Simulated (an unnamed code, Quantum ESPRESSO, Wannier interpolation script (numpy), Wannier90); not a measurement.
# Fe: anomalous Hall and Nernst conductivities from Wannier functions, part 2 of 2

Aim: the intrinsic anomalous Hall and Nernst conductivities of Fe, and how far they are converged.

Quantum ESPRESSO and Wannier90; PBEsol, plane waves, spinors with spin–orbit coupling; Wannier interpolation.

So far. Step 9 (Berry-phase sums): On the meshes from coarse to fine the spin Hall component z:xy at 300 K reads 84, 63 and 89 (hbar/e) S/cm. The last step changes it by about 29 %, so the sum is not converged.

The database entry behind the starting cell differs from later determinations by our own check (an axis about 0.7 % long against later determinations), so it need not match the best structure at ambient conditions.

### 9. Berry-phase sums (continued)

Sign(Ω) log10(1 + |Ω|/Å²), Ω along z of the filled states over k along [1.0, 0.0, 0.0] and k along [0.0, 0.0, 1.0].

Ten even steps from '0' (-0.07) to '9' (0.82), each cell a mean:
```
233211111111113310111111111112
149322111111111210111111111111
113222122111110011111111111111
011111111111111111111111000000
001111111111111111111111100000
001111111111111111111111110000
001111111111111111111111111000
001111111122221111111111111110
111111111124543211111112221111
111111111124996642111111233211
234111111125940287321111113832
238311111123782049521111111432
112332111111246699421111111111
111122211111112345421111111111
011111111111111122221111111100
000111111111111111111111111100
000011111111111111111111111100
000001111111111111111111111100
000000111111111111111111111110
111111111111110011111221222311
111111111111012111111111223941
211111111111013311111111112332
```
Columns: k along [1.0, 0.0, 0.0] from -0.5 to 0.5; rows upwards: k along [0.0, 0.0, 1.0] from -0.5 to 0.5.

Touching points found near the Fermi energy:

| k1 | k2 | k3 | lower band of the model | E - EF (eV) | Chern number (0: line or unresolved) |
| --- | --- | --- | --- | --- | --- |
| -0.1595 | 0.1595 | 0.1786 | 8 | -0.057 | 0 |
| 0.1595 | -0.1595 | 0.1786 | 8 | -0.057 | 0 |
| -0.1225 | 0.1225 | -0.1127 | 8 | -0.095 | 0 |
| 0.1225 | -0.1225 | -0.1127 | 8 | -0.095 | 0 |
| 0.0871 | -0.0871 | 0.0938 | 8 | -0.096 | 0 |
| -0.0871 | 0.0871 | 0.0938 | 8 | -0.096 | 0 |
| 0.0741 | -0.0741 | -0.0735 | 8 | -0.093 | 0 |
| -0.0741 | 0.0741 | -0.0735 | 8 | -0.093 | 0 |
| 0.0844 | -0.0844 | 0.0906 | 8 | -0.095 | 0 |
| -0.1629 | 0.1629 | 0.1886 | 8 | -0.055 | 0 |
| 0.1629 | -0.1629 | 0.1886 | 8 | -0.055 | 0 |
| 0.212 | -0.212 | -0.402 | 7 | -0.113 | 0 |
| -0.212 | 0.212 | -0.402 | 7 | -0.113 | 0 |
| -0.2446 | 0.2446 | -0.489 | 7 | 0.16 | 0 |
| 0.2446 | -0.2446 | -0.489 | 7 | 0.16 | 0 |
| -0.1801 | 0.1801 | 0.1602 | 8 | -0.056 | 0 |
| 0.1801 | -0.1801 | 0.1602 | 8 | -0.056 | 0 |
| -0.4728 | -0.4728 | 0.4728 | 6 | 0.024 | 1 |
| 0.0355 | 0.0355 | -0.0355 | 9 | -0.052 | -1 |
| 0.2442 | -0.2442 | -0.4846 | 7 | 0.156 | 0 |
| -0.2442 | 0.2442 | -0.4846 | 7 | 0.156 | 0 |
| 0.0765 | -0.0765 | 0.0742 | 8 | -0.093 | 0 |
| -0.4339 | 0.4339 | 0.2299 | 7 | 0.03 | 0 |
| 0.4339 | -0.4339 | 0.2299 | 7 | 0.03 | 0 |
| -0.4256 | 0.4256 | -0.2259 | 7 | -0.003 | 0 |
| 0.4256 | -0.4256 | -0.2259 | 7 | -0.003 | 0 |
| 0.4521 | -0.4521 | 0.2371 | 7 | 0.092 | 0 |
| -0.4521 | 0.4521 | 0.2371 | 7 | 0.092 | 0 |
| 0.2258 | -0.2263 | -0.4256 | 7 | -0.002 | 0 |
| -0.2263 | 0.2258 | -0.4256 | 7 | -0.002 | 0 |
| 0.2352 | -0.2352 | 0.4468 | 7 | 0.075 | 0 |
| -0.2352 | 0.2352 | 0.4468 | 7 | 0.075 | 0 |
| -0.0355 | -0.0355 | 0.0355 | 9 | -0.052 | 1 |

### 10. Spin Hall conductivity by postw90

postw90 gives one component by its own formula, as a check of size and sign.

Input file w.win:

```
(the same file with)
berry = true
berry_task = shc
shc_method = qiao
berry_kmesh = 21 21 21
shc_alpha = 1
shc_beta = 2
shc_gamma = 3
kubo_adpt_smr = false
kubo_smr_fixed_en_width = 0.1
fermi_energy_min = 16.1100
fermi_energy_max = 18.1100
fermi_energy_step = 0.1
```

On the command line:

```bash
$ OMP_NUM_THREADS=1 mpirun -n 2 postw90.x w > shc.out
```

T = 0 K, mesh [21, 21, 21]. The spin Hall conductivity, z:xy by shift of the Fermi energy, zero at the Fermi energy typed for the model:

| shift of the Fermi energy (eV) | spin Hall conductivity, z:xy ((hbar/e) S/cm) |
| --- | --- |
| -1.000 | 67.3 |
| -0.900 | 576 |
| -0.800 | 79 |
| -0.700 | 30.4 |
| -0.600 | 18.6 |
| -0.500 | 14.6 |
| -0.400 | 36.7 |
| -0.300 | 50 |
| -0.200 | 3.7 |
| -0.100 | -3.9 |
| 0.000 | 59.8 |
| 0.100 | 6.5 |
| 0.200 | -74.5 |
| 0.300 | -100 |
| 0.400 | -67.5 |
| 0.500 | -76.7 |
| 0.600 | -53.5 |
| 0.700 | -125 |
| 0.800 | -79.8 |
| 0.900 | -86.6 |
| 1.000 | -58 |

The scan is centred on the Fermi energy typed for the model. At zero temperature and on this coarse mesh it is a rough check: at zero shift it gives 59.8, and the dense sum at 300 K gave 89.1 for this component. The two also damp close pairs of states differently (0.1 and 0.02 eV), which matters where spin–orbit splittings are that small.

### 11. Size in conductance quanta

The volume an atom is 12.02 Å³, and its cube root, d = 2.29 Å, serves as a length scale. One conductance quantum over that length gives (e²/h)/d = 3.874×10⁻⁵ S / 2.29×10⁻⁸ cm = 1692 S/cm. The computed -750 S/cm is -0.44 of that. For a sample with a resistivity of 50 μΩ cm (σ = 2×10⁴ S/cm, a value assumed for the example) the Hall angle would be -750/20000 = -3.8 %.

### 12. Results

```json
{
 "state": "ferromagnetic",
 "anomalous Hall conductivity at 300 K (yz, zx, xy)": "0, 0, -750 S/cm",
 "anomalous Nernst conductivity at 300 K (yz, zx, xy)": "0, 0, -0.83 A/(m K)",
 "spin Hall conductivity z:xy (spin:current,field) at 300 K": "89 (hbar/e) S/cm",
 "Wannier functions": "18, miss along the path 6.5 meV r.m.s. near the Fermi energy"
}
```

What this shows: At 300 K the intrinsic Hall conductivity along the spin axis is -750 S/cm. The spin Hall conductivity z:xy is 89 (hbar/e) S/cm (in doubt, see below). Within ±1.0 eV this spin Hall component is largest in size, about 793, with the Fermi energy shifted by -0.90 eV, and it changes sign in that range; away from zero shift the mesh wasn't checked. In doubt: the spin Hall value (not converged in the mesh; on the coarsest mesh the averaging over the point group removed a part that isn't small against it). A shift of the Fermi energy by ±0.1 eV moves the largest component between -803 and -693 S/cm. The Nernst value follows the slope of the Hall curve: the Mott formula on that slope gives -0.79 A/(m K) against -0.83 from the full integral. The curvature on the map reaches about 18 Å². The search found 3 touching points with a Chern number within 0.2 eV of the Fermi energy; their charges sum to +1, so the list is not whole. In the results only the spin Hall component with the spin along the moments is given; where spin–orbit splittings are small, it also hangs on the damping of close pairs (0.02 eV here). Only the intrinsic part is computed; wherever there are carriers, scattering adds side-jump and skew parts of either sign. The typed magnetic state was kept.

Computed beside measured (counted along the magnetisation):

| run | computed (S/cm) | measured | ratio |
| --- | --- | --- | --- |
| PBEsol | 750 | 1032 | 0.73 |

How well it matches: The last run gives 0.73 of the measured value, the right size but not more. The cited paper computes 753 S/cm itself, close to the value here, so the miss is not peculiar to this run. The direction of the moments in the measurement isn't matched here. Measured values hold side-jump and skew-scattering parts, disorder and temperature, and differ between samples; the intrinsic part is sensitive to where the functional puts states near the Fermi energy.

[Logs and program files are shortened in this print: banners, set-up blocks, solver, clock and traceback lines can be left out without a mark of their own.]

[Logs are printed without paths, hosts, clocks, repeated set-up lines and the standing remarks that a program may print on its own settings, such as how far it seeks lower states.]

[Hosts, paths, dates, database ids (printed as entryN), source tags and the programs' standing remarks are cut or masked in the printed files.]

[Where a cell is said to come from a database of computed structures, the database is the Materials Project.]

[Lattice constants of own cells that a recipe calls measured were typed without a cited source.]

[This study's Quantum ESPRESSO runs used version 7.5.]
